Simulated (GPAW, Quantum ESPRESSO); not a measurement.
The O K edge of atom 3 in KClO3 (R3m), with 1 Cl at 1.51 Å (terminal, site symmetry m), was computed in 2 ways: full core hole (charged cell) and no core hole. Program and functional: Quantum ESPRESSO XSpectra, LDA, Lorentzian half width 0.3 eV up to 4 eV, rising linearly to 2.5 eV at 25 eV; cells of 5 and 20 atoms (the run without a hole in the smaller).

Each run is counted from its own lowest empty level or Fermi level and scaled to a mean of 1 over its first 20 eV. (XSpectra's own axis starts at xe0, in the gap; it has been shifted.)

| E (eV) | run 1 | run 2 |
| --- | --- | --- |
| -2.0 | 0.18 | 0.09 |
| -1.4 | 0.34 | 0.14 |
| -0.8 | 0.82 | 0.24 |
| -0.2 | 4.10 | 0.65 |
| 0.4 | 3.09 | 2.38 |
| 1.0 | 2.65 | 2.64 |
| 1.6 | 2.33 | 2.94 |
| 2.2 | 0.64 | 2.10 |
| 2.8 | 0.49 | 1.06 |
| 3.4 | 0.73 | 0.95 |
| 4.0 | 0.68 | 1.01 |
| 4.6 | 0.76 | 1.10 |
| 5.2 | 0.70 | 1.13 |
| 5.8 | 0.86 | 0.88 |
| 6.4 | 0.99 | 0.80 |
| 7.0 | 1.06 | 0.81 |
| 7.6 | 0.98 | 0.81 |
| 8.2 | 0.92 | 0.78 |
| 8.8 | 0.98 | 0.81 |
| 9.4 | 1.01 | 0.88 |
| 10.0 | 0.97 | 0.90 |
| 10.6 | 0.96 | 0.87 |
| 11.2 | 0.95 | 0.82 |
| 11.8 | 0.90 | 0.75 |
| 12.4 | 0.84 | 0.70 |
| 13.0 | 0.78 | 0.66 |
| 13.6 | 0.74 | 0.64 |
| 14.2 | 0.70 | 0.64 |
| 14.8 | 0.68 | 0.64 |
| 15.4 | 0.68 | 0.64 |
| 16.0 | 0.70 | 0.65 |
| 16.6 | 0.72 | 0.66 |
| 17.2 | 0.75 | 0.68 |
| 17.8 | 0.77 | 0.69 |
| 18.4 | 0.80 | 0.70 |
| 19.0 | 0.82 | 0.70 |
| 19.6 | 0.83 | 0.70 |
| 20.2 | 0.83 | 0.70 |
| 20.8 | 0.82 | 0.69 |
| 21.4 | 0.80 | 0.68 |
| 22.0 | 0.79 | 0.66 |
| 22.6 | 0.77 | 0.64 |
| 23.2 | 0.75 | 0.62 |
| 23.8 | 0.72 | 0.59 |
| 24.4 | 0.69 | 0.58 |
| 25.0 | 0.67 | 0.56 |
| 25.6 | 0.64 | 0.55 |
| 26.2 | 0.62 | 0.54 |
| 26.8 | 0.61 | 0.53 |
| 27.4 | 0.60 | 0.52 |
| 28.0 | 0.59 | 0.52 |
| 28.6 | 0.59 | 0.51 |
| 29.2 | 0.59 | 0.50 |
| 29.8 | 0.58 | 0.49 |
| 30.4 | 0.58 | 0.48 |
| 31.0 | 0.57 | 0.47 |
| 31.6 | 0.57 | 0.46 |

Question: Which run is which?

Run 1: full core hole (charged cell) (area from −2 to 6 eV 11.0, main maxima 0.1 eV (6.21), 1.0 eV (2.68), 1.4 eV (2.47) and 7.0 eV (1.06)). Run 2: no core hole (area from −2 to 6 eV 10.2, main maxima 0.5 eV (2.70), 1.6 eV (2.95), 4.9 eV (1.16) and 9.9 eV (0.90)). With each curve scaled to its own mean, the area from −2 to 6 eV with the hole is 11.0 against 10.2, and the centre of weight from −1 to 20 eV moves by -0.2 eV (first and strongest maxima below 20 eV: 0.5 eV (2.70), 1.6 eV (2.95) and 4.9 eV (1.16) without the hole, 0.1 eV (6.21), 1.0 eV (2.68) and 1.4 eV (2.47) with it); the shape changes all the same, by 69 % r.m.s.

Measured cost of this study's runs, whether or not they are used above (LDA, KClO3), on shared hosts:

| program | run | atoms | k-mesh | cutoff | spectrum's k-mesh | empty bands | core hole | hardware | wall time |
| --- | --- | --- | --- | --- | --- | --- | --- | --- | --- |
| Quantum ESPRESSO's pw.x | SCF | 5 | 6×6×6 | 50 Ry | – | – | – | 4 MPI ranks of Arm Neoverse V1 | 31 s |
| Quantum ESPRESSO's xspectra.x | absorption spectrum | 5 | 5×5×5 | 50 Ry | – | – | – | 4 MPI ranks of Arm Neoverse V1 | 83 s |
| Quantum ESPRESSO's xspectra.x | a stored spectrum broadened anew | 5 | 5×5×5 | 50 Ry | – | – | – | 1 thread of Arm Neoverse V1 | 5.7 s |
| Quantum ESPRESSO's pw.x | SCF | 20 | 3×3×3 | 50 Ry | – | – | – | 4 MPI ranks of Arm Neoverse V1 | 2.7 min |
| Quantum ESPRESSO's ld1.x | pseudopotential | 20 | – | – | – | – | FCH | 1 thread of Arm Neoverse V1 | 0.65 s |
| Quantum ESPRESSO's pw.x | SCF | 20 | 3×3×3 | 50 Ry | – | – | FCH | 4 MPI ranks of Arm Neoverse V1 | 2.7 min |
| Quantum ESPRESSO's xspectra.x | absorption spectrum | 20 | 4×4×4 | 50 Ry | – | – | FCH | 8 MPI ranks of Arm Neoverse V2 | 3 min |
| Quantum ESPRESSO's xspectra.x | a stored spectrum broadened anew | 20 | 4×4×4 | 50 Ry | – | – | FCH | 1 thread of Arm Neoverse V2 | 3.4 s |
| Quantum ESPRESSO's pw.x | SCF | 20 | 3×3×3 | 50 Ry | – | – | XCH | 4 MPI ranks of Arm Neoverse V1 | 2.4 min |

Each time is that of one step. Some steps read the files of earlier runs, which need not all be listed here.

[Hosts, paths, dates, database ids (printed as entryN), source tags and the programs' standing remarks are cut or masked in the printed files.]

[Lists of maxima count a maximum above −3 eV only where it reaches 4 % of the highest in the window and stands out from its surroundings by 2 % of it (1.5 % where it reaches 55 %); shoulders and weaker maxima are passed over, and of the rest the first, up to two pre-edge ones and the few strongest are named.]

[This study's Quantum ESPRESSO runs used version 7.5.]
